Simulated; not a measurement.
# Direct or indirect: TlCl (Pm-3m)

```
Tl Cl
1.0
     3.83400    0.00000    0.00000
     0.00000    3.83400    0.00000
     0.00000    0.00000    3.83400
Tl Cl
1 1
Direct
  0.00000 0.00000 0.00000
  0.50000 0.50000 0.50000
```

Method: LDA, independent particles, without spin-orbit coupling, line width 0.1 eV (Gaussian). The band structure gives a fundamental gap of 1.86 eV. The spectrum of vertical transitions near the edge:

| E (eV) | Im ε, E ∥ xyz |
| --- | --- |
| 1.38 | 0.00 |
| 1.50 | 0.00 |
| 1.62 | 0.00 |
| 1.74 | 0.01 |
| 1.86 | 0.19 |
| 1.98 | 0.56 |
| 2.10 | 0.78 |
| 2.22 | 0.90 |
| 2.34 | 0.99 |
| 2.46 | 1.07 |
| 2.58 | 1.14 |
| 2.70 | 1.22 |
| 2.82 | 1.34 |
| 2.94 | 1.71 |
| 3.06 | 2.26 |
| 3.18 | 2.64 |

Task: Is the gap direct or indirect, and about where do vertical transitions set in?

Result: Direct: the band path has its least direct gap at the fundamental one, 1.86 eV, and the curves rise from there. Lines are broadened by 0.1 eV, which spreads the edge.

What the underlying runs cost (LDA, TlCl, 2 atoms, k-mesh 6×6×6, cutoff 420 eV), all on 4 threads of Intel Xeon at 2.50GHz (Skylake/Cascade Lake), shared host:

| run | dense mesh | wall time |
| --- | --- | --- |
| SCF and bands | – | 2.6 s |
| SCF and optical response | 6×6×6 | 7.7 s |

[Logs are printed without paths, hosts, clocks, repeated set-up lines and the standing remarks that a program may print on its own settings, such as how far it seeks lower states.]
